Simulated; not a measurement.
# SiC (P6_3mc): B_Si, q = −1, part 2 of 2

How does the lattice of SiC (P6_3mc) respond to B_Si at charge −1, and which states lie at the filling edge? The model is a cell of 108 host atoms with 1 Si taken out and 1 B put in.

Plane-wave PAW DFT, r2SCAN; relaxation and single points of a defect supercell at fixed charge in a uniform background.

So far: Starting point; Relaxing the atoms, r2SCAN.

## (3) Levels and charges at this geometry

Level of this step: plane-wave PAW DFT, r2SCAN; single point of a charged defect supercell on the structure relaxed with r2SCAN; PAW set soft_1.

The relaxed structure is kept and the sampling changed to a 2×2×2 shifted mesh. This run also reports how far each state near the gap is spread.

The sampling is now a 2×2×2 shifted mesh.

File qm1.point/input.yaml:

```yaml
crystal:
  checkpoint: "../qm1.relax.run"
  host: checkpoint
total_charge: -1
basis:
  ecutwfc: 500
  xc_grid: 2
hamiltonian:
  xc: r2scan
  pseudopotentials: { kind: paw, paw: { folder: soft_1 } }
kpoints:
  mp_grid: { grid: [2, 2, 2], shift: [0.5, 0.5, 0.5] }
scf:
  occupations: { method: fermi_dirac, width: 0.01 }
  max_iter: 100
output:
  forces: true
  eigenvalues: true
  charged_corrections:
    epsilon: [7.09, 7.09, 7.35]
    static_epsilon: [10.43, 10.43, 10.95]
    defect_position: [0.666667, 0.666667, 0.499722]
  eigenstates: { localisation: true }
  populations: true
  band_densities: [{ bands: [v1, v1] }, { bands: [c1, c1] }]
  write_density: true
  write_potential: true
  volumetric_format: npy
  elf: true
checkpoint:
  read: "../qm1.relax.run"
  write: "../qm1.point.run"
  compress: false
  write_wavefunctions: false
  write_every: 100000
```

Launch:

```sh
$ dft run input.yaml --threads 4 --pin off --max-ram 15073MiB --backend cpu --events-out ev --progress --plain --runs-dir out
```

Numbers of over 12 decimals in the logs are rounded to 6 here.

The program printed:

```text
[...]
crystal.checkpoint: the structure is that of <dir>, a `relax` run, at its step 6: its result, under r2scan at a charge of -1 e; 108 atoms read, 0 with a starting moment; crystal.structure_sha256 for this input is
[...]
Crystal: 108 atoms, lattice volume = 1116.095 Å³
Basis set: ecut = 500 eV, 28399 PW (Γ), exchange–correlation on 144×144×240 points (8 copies of the dense FFT grid, shifted against one another)
Bands: 324, of which v1, the nominal top of the filled ones, is band 216 counted from 1 (215 counted from 0)
Symmetry: 1 space group operations
[...]
k-points: 4 of 8 (time reversal used)
[...]
SCF iter   6: F=-47637.320777 eV  HF=-47637.320777 eV  |F-HF|=5.64e-9  |Δ(HF+E_count)|=   8.87e-9  Δρ=2.19e-6  dr2=5.14e-8  dr2_τ=4.68e-9  ethr=2.31e-11  ⟨swp⟩=14.5  Hψ=10052  notcnv=0
SCF 1 converged in 6 iterations: F = -47637.320777 eV  dr2 = 5.14e-8
[...]
SCF converged after 6 iterations
Free energy (F): -47637.320777 eV
[...]
Internal energy: -47637.320777 eV  (E = F + TS)
E sigma→0 (E₀):  -47637.320777 eV
Fermi energy:    10.674073 eV
[...]
--- Forces (eV/Å), atoms counted from 1 ---
  atom   1  Si     0.04320571    -0.02214497     0.03477825
  atom   2  Si    -0.03812629     0.02220617     0.02826297
  [... 47 atoms left out ...]
  atom  50  Si    -0.04655763     0.02775530     0.04414498
  atom  51  Si     0.04003827    -0.01522427     0.03295471
  [... 7 atoms left out ...]
  atom  59  C     -0.08980422    -0.06277221    -0.03013108
  [... 3 atoms left out ...]
  atom  63  Si     0.03966451    -0.02057583     0.03066505
  [... 7 atoms left out ...]
  atom  71  C     -0.03960455     0.02051392    -0.02398932
  [... 26 atoms left out ...]
  atom  98  Si    -0.04741019     0.02902160     0.04442299
  atom  99  Si     0.03328229    -0.02383304     0.03122596
  [... 1 atom left out ...]
  atom 101  B      0.05317755    -0.03330644     0.05017862
  [... 2 atoms left out ...]
  atom 104  C      0.06804920    -0.04382377    -0.06421957
  [... 2 atoms left out ...]
  atom 107  C      0.01306191     0.10509733    -0.02504474
  [... 1 atom left out ...]
  max |Σ_I F_I| component: 5.41e-2 eV/Å
[...]
F Makov-Payne    = n/a  (the rows are of the electrons' constant alone; dft place-levels tells what screens the charge)
[...]
--- Band table (eV) ---
[...]
[... further k-points left out ...]
--- Löwdin populations: 108 sites ---
  site symbol       q [e]
     0     Si      2.9407
     1     Si      2.9378
  [... 47 atoms left out ...]
    49     Si      2.9468
    50     Si      2.9626
  [... 7 atoms left out ...]
    58      C      4.8193
  [... 3 atoms left out ...]
    62     Si      2.9622
  [... 7 atoms left out ...]
    70      C      4.8189
  [... 26 atoms left out ...]
    97     Si      2.9468
    98     Si      2.9626
  [... 1 atom left out ...]
   100      B      2.9171
  [... 2 atoms left out ...]
   103      C      4.8327
  [... 2 atoms left out ...]
   106      C      4.8192
  [... 1 atom left out ...]
  spilling = 0.010099 (of n_electrons = 432.000000)
--- Band densities, each state counted as filled ---
  window                                       electrons  max residual (eV)  cut levels
  bands: [v1, v1]                               2.000000             2.1e-9           0
  bands: [c1, c1]                               2.000000             2.9e-4           0
```

Elapsed: 2.7 min, on 4 threads of Arm Neoverse V2, shared host; peak memory 8 GiB; 11 min of CPU time.

Under r2SCAN at a 2×2×2 shifted mesh the largest force component on this structure is 0.11 eV/Å, so it isn't at rest in these settings.

States next to the filling edge at the first k-point, on the run's own zero (eigenstates.tsv). The participation number counts the atoms that a state is spread over, of 108; bands count from 0.

| spin | band | energy (eV) | occupation | participation | largest share on | share |
| --- | --- | --- | --- | --- | --- | --- |
| both | 210 | 8.680 | 2.00 | 64.0 | C59 | 0.03 |
| both | 211 | 8.745 | 2.00 | 71.2 | C45 | 0.03 |
| both | 212 | 8.883 | 2.00 | 68.9 | C107 | 0.03 |
| both | 213 | 8.922 | 2.00 | 69.7 | C11 | 0.03 |
| both | 214 | 9.067 | 2.00 | 44.5 | C104 | 0.06 |
| both | 215 | 9.172 | 2.00 | 55.9 | C71 | 0.05 |
| both | 216 | 12.146 | 0.00 | 81.4 | Si28 | 0.02 |
| both | 217 | 12.166 | 0.00 | 89.4 | Si16 | 0.02 |
| both | 218 | 12.451 | 0.00 | 88.0 | Si27 | 0.02 |
| both | 219 | 12.481 | 0.00 | 80.3 | Si75 | 0.02 |
| both | 220 | 12.725 | 0.00 | 99.7 | Si18 | 0.01 |

Under r2SCAN at the first k-point of a 2×2×2 shifted mesh, the highest filled state is spread over 56 of 108 atoms, and the lowest empty one, 2.97 eV above it, is spread over 81 of 108 atoms.

Löwdin populations of the atoms near the centre, and their excess over far atoms of the same element, which can also hold differences between inequivalent host sites (the log counts sites from 0):

| atom | distance from the centre (Å) | electrons | excess |
| --- | --- | --- | --- |
| B101 | 0.01 | 2.917 | - |
| C107 | 1.77 | 4.819 | -0.161 |
| C59 | 1.77 | 4.819 | -0.161 |
| C71 | 1.77 | 4.819 | -0.161 |
| C104 | 1.78 | 4.833 | -0.148 |
| Si63 | 3.03 | 2.962 | 0.010 |
| Si99 | 3.03 | 2.963 | 0.011 |
| Si98 | 3.03 | 2.947 | -0.005 |

Smooth density of the highest filled band in the ac plane at fractional y = 0.667, through the centre, with atoms of Si and C and B within 0.45 Å of it.

Ten steps, logarithmic in the rise over the least value, from '_' (0.00 × 1e-2 Å⁻³) to '@' (3.35 × 1e-2 Å⁻³), each cell a mean:
```
::..__....__..::::::..__....__..::--::..__....__..::
++--..______::==++++--..____..--++++==::______..--==
++==::..____::==**++==::..__..::++**++--..____..--++
**++--::____::==++**++--..__..::==****==::..__..--++
--::......__..::----::......__..::----::..........::
____..::----..________::--==--..______..::==--::..__
____::==++++--..____..--++++==::______..==++**==::__
____..--====--..______::==++==--..______--++++==::__
______....::..________..::::::..______....::::::..__
__..----::....____..--======::::..__..--++++--::..__
..--++**++++==--..--++**####****++====**##%%##**++::
::==++******++++----**########%%%%****##%%%%%%##**==
--------------::------==========++####**++++++==----
**==--..__..--++**++==::....--**%%@@%%++--....::==**
####++--::--**##%%####++----++%%@@@@@@##**--::++##%%
####**++----++**######**----++**##%%%%%%##==--==****
--====--....::------==--::..::--====++++==::..::::::
______..::::..________..::::::______......::::..____
____..--==--..________::--==--..______..--====::____
____::--==--..______..--====--..______::--====::..__
______..::..__________..::::..__________..::::..____
________....____________......____________......____
________........________........__________..::....__
__....::::::::..____....::::::....____..::::::::..__
```
Columns run along a (9.2 Å), rows up along c (15.1 Å). Atoms in or near the plane, at fractional coordinates: Si at (0.00, 0.50), Si at (0.00, 0.00), C at (0.00, 0.87), C at (0.00, 0.37), Si at (0.34, 0.50), Si at (0.33, 0.00), C at (0.33, 0.87), C at (0.33, 0.37), B at (0.67, 0.50), Si at (0.67, 0.00), C at (0.67, 0.87), C at (0.67, 0.38).

Smooth density of the lowest empty band in the ac plane at fractional y = 0.667, through the centre, with atoms of Si and C and B within 0.45 Å of it.

Ten steps, logarithmic in the rise over the least value, from '_' (0.01 × 1e-2 Å⁻³) to '@' (1.09 × 1e-2 Å⁻³), each cell a mean:
```
==**############++++**##########**++++**##########**
****++++********####****++******####****++++++****##
##**==::::::--++##%%**--::::::==**%%##++--::::--==**
**==--========++##**============**##**============**
----==++**++++========++++**++============++++++====
__..--==++==--::____..--==++==--..____..--====--::__
__..::--====::....__..::======::........::====--....
======--::--==++++====--::::--====++++====::::--====
****++++==++**********++==--++++********++==--==++**
++++==--::--==++++++++==::::--==========--::::--==++
==--::::....::--====--::::::................::::::--
..::----------::..::--====----....::::------==--::..
--======----==------====--::::::==++++--::----====--
++++==============++++====----==++**++==------====++
****====----==++****++==----==++**####++------==++**
%%##++++++====##%%%%**++++++==++##%%##**++++++==**%%
++++**######++==++++++**####**==--====++**####**====
..==++######++::__::==**####**==..__--++######**--..
++++********======++++******++======++++**##**++====
%%%%%%##++**%%%%%%%%%%##**++##%%%%%%%%%%##++**##%%%%
@@@@@@##++##@@@@@@@@@@%%****%%@@@@@@@@@@%%****%%@@@@
@@@@%%**==**%%@@@@@@%%##++==**%%@@@@@@%%##====##%%@@
%%%%**======**%%@@%%##++====++##%%@@%%##++====**##%%
++++****######****++++**########****++++******##****
```
Columns run along a (9.2 Å), rows up along c (15.1 Å). Atoms in or near the plane, at fractional coordinates: Si at (0.00, 0.50), Si at (0.00, 0.00), C at (0.00, 0.87), C at (0.00, 0.37), Si at (0.34, 0.50), Si at (0.33, 0.00), C at (0.33, 0.87), C at (0.33, 0.37), B at (0.67, 0.50), Si at (0.67, 0.00), C at (0.67, 0.87), C at (0.67, 0.38).

Electrostatic potential energy in the ac plane at fractional y = 0.667, through the centre, with atoms of Si and C and B within 0.45 Å of it. With pseudopotentials it is smooth inside the atoms' cores, unlike the true potential.

Values in eV, 13 rows by 16 columns, each cell a mean:
```
-11   0  10   9  -5 -11  -6   9  11   1 -11 -10   5  11   6 -10
-25   2   6   7  -7 -26  -8   7   7   2 -24 -18   6   6   7 -17
  8   9   4   5   9   8   9   5   4   9   8   9   7   3   7   9
 13  11   7   8  12  13  12   8   7  11  13  12  10   7  10  12
 11   8   2   4   9  11  10   4   2   8  11  11   6   1   6  11
  0   8  10  10   5  -1   5  10  10  11   7   9  11   9   9   1
-18  -6  10   8 -15 -15 -17   6  11   2 -24 -17   9  10   0 -19
-12   6  11  11   0 -14   0  10  11   6 -13  -7  10  11   9  -8
-11   4   1   3  -1 -12  -1   3   0   4  -7  -3   5   0   5  -7
 13  11   9   9  12  13  12  10   9  11  13  13  10   8  10  13
 12   8   2   4  10  12  10   4   2   8  12  11   6   1   6  11
 10  10   8   9  10  10  10   9   8  10  10  10   9   8   9  10
-12  -3   9   7  -9 -11 -10   7   9  -3 -12 -13   3   9   4 -13
```
Columns run along a (9.2 Å; values clipped at the 3rd and 97th percentile), rows up along c (15.1 Å). Atoms in or near the plane, at fractional coordinates: Si at (0.00, 0.50), Si at (0.00, 0.00), C at (0.00, 0.87), C at (0.00, 0.37), Si at (0.34, 0.50), Si at (0.33, 0.00), C at (0.33, 0.87), C at (0.33, 0.37), B at (0.67, 0.50), Si at (0.67, 0.00), C at (0.67, 0.87), C at (0.67, 0.38).

From the caveats of place-levels on the r2SCAN run of this state at a 2×2×2 shifted mesh, each cut to its opening words:

- charge −1: how wide its charge is, is not read beside other atoms or cores, and a band state would take no correction

## (4) Outcome

```yaml
charge: −1
total_moment: none, the run has no spin polarisation
energy_gained_in_the_first_finished_relaxation_of_this_state_as_set_up: 3.88 eV, from the randomly displaced start
largest_displacement_from_the_ideal_sites: 0.12 Å
neighbours_of_b101: C 1.77, C 1.77, C 1.77, C 1.78, Si 3.03, Si 3.03, Si 3.03, Si 3.03, Si 3.03, Si 3.03, Si 3.04, Si 3.04, Si 3.04, Si 3.04 Å
move_of_b101_off_its_site: 0.01 Å
highest_filled_state_at_the_first_k_point: spread over 56 of 108 atoms
lowest_empty_state_at_the_first_k_point: 2.97 eV above it, spread over 81 of 108 atoms
```

At charge −1 the cell relaxes by 3.88 eV from its start (a figure that depends in part on that start) in its first finished relaxation; after the last one (r2SCAN) atoms stand up to 0.12 Å from the ideal sites; at the first k-point the highest filled state is spread over 56 of 108 atoms and the lowest empty one lies 2.97 eV above it. place-levels (r2SCAN) holds charge −1 at 0 μB, and puts (0/−1) at 0.07 eV above the valence top, with a gap of 2.37 eV. The energy fell by 3.883 eV from the randomly displaced start; against the sites as typed, C104 ends farthest off, by 0.12 Å, once the mean shift is taken out. Against a neutral run at the same places, place-levels reads the difference in charge as wide (2.79 Å where it is widest against the cell, wide from 1.39 Å); the carrier so read can be that of either run. Keep in mind: r2SCAN makes the gap too small and tends to spread out bound carriers; force components of up to 0.11 eV/Å remain in a run at the final settings.

[Logs are printed without paths, hosts, clocks, repeated set-up lines and the standing remarks that a program may print on its own settings, such as how far it seeks lower states.]

[Hosts, paths, dates, database ids (printed as entryN), source tags and the programs' standing remarks are cut or masked in the printed files.]

[A defect's name tells the site on which it was built; relaxed atoms can leave that site.]

[For some hosts the program warned that the k-mesh of the response run may be too coarse for force constants and the static dielectric constant; such warnings are not shown here.]
